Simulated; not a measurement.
Rows from a G0W0 calculation on CaSnO3 (R-3) (G0W0 on LDA, plane waves, PAW; 4×4×4 mesh, 853 empty bands, screening to 200 eV), in eV. Spin-orbit coupling is left out.

```csv
row,k,band,start,Σx,Σc at the solution,Vxc
A,"(0.000, 0.250, 0.250)",c1,11.750,-12.734,-3.790,-17.639
B,"(0.000, 0.250, 0.250)",v1,7.341,-26.337,4.236,-21.135
C,"(0.000, 0.250, 0.250)",c2,13.431,-7.269,-4.860,-13.920
D,Γ,v1,7.033,-25.922,4.150,-20.804
E,Γ,c2,13.842,-7.648,-5.035,-14.620
F,Γ,c1,10.619,-11.426,-3.629,-15.996
```

Q: Give the quasiparticle energies and the shift of each level.

The quasiparticle equation reads E = start + Σx + Σc(E) − Vxc.

```csv
row,E (eV),shift (eV)
A,12.865,+1.114
B,6.376,−0.965
C,15.222,+1.790
D,6.065,−0.968
E,15.778,+1.937
F,11.560,+0.941
```

The gap over the computed points goes from 3.27 eV to 5.18 eV.

Limits: not at the basis limit; no spin-orbit coupling.

Run time: 86 s on 1 × NVIDIA H100 80GB HBM3 (shared by up to 3 runs) with 3 threads of AMD EPYC 7R13 (Zen 3), shared host (G0W0, LDA, CaSnO3, 10 atoms, k-mesh 4×4×4, cutoff 420 eV, 853 empty bands, screening cutoff 200 eV, contour deformation).

[Paths, hosts, dates, memory and timing lines, banners, echoed tables and standing remarks are left out of the program output.]

[Logs are printed without paths, hosts, clocks, repeated set-up lines and the standing remarks that a program may print on its own settings, such as how far it seeks lower states.]

[Runs of the session that timed out or met a known fault of the program may be left out.]

[Cells called generated may have been cut or substituted from an entry of the Crystallography Open Database or the Materials Project.]

[Hosts, paths, dates, database ids (printed as entryN), source tags and the programs' standing remarks are cut or masked in the printed files.]
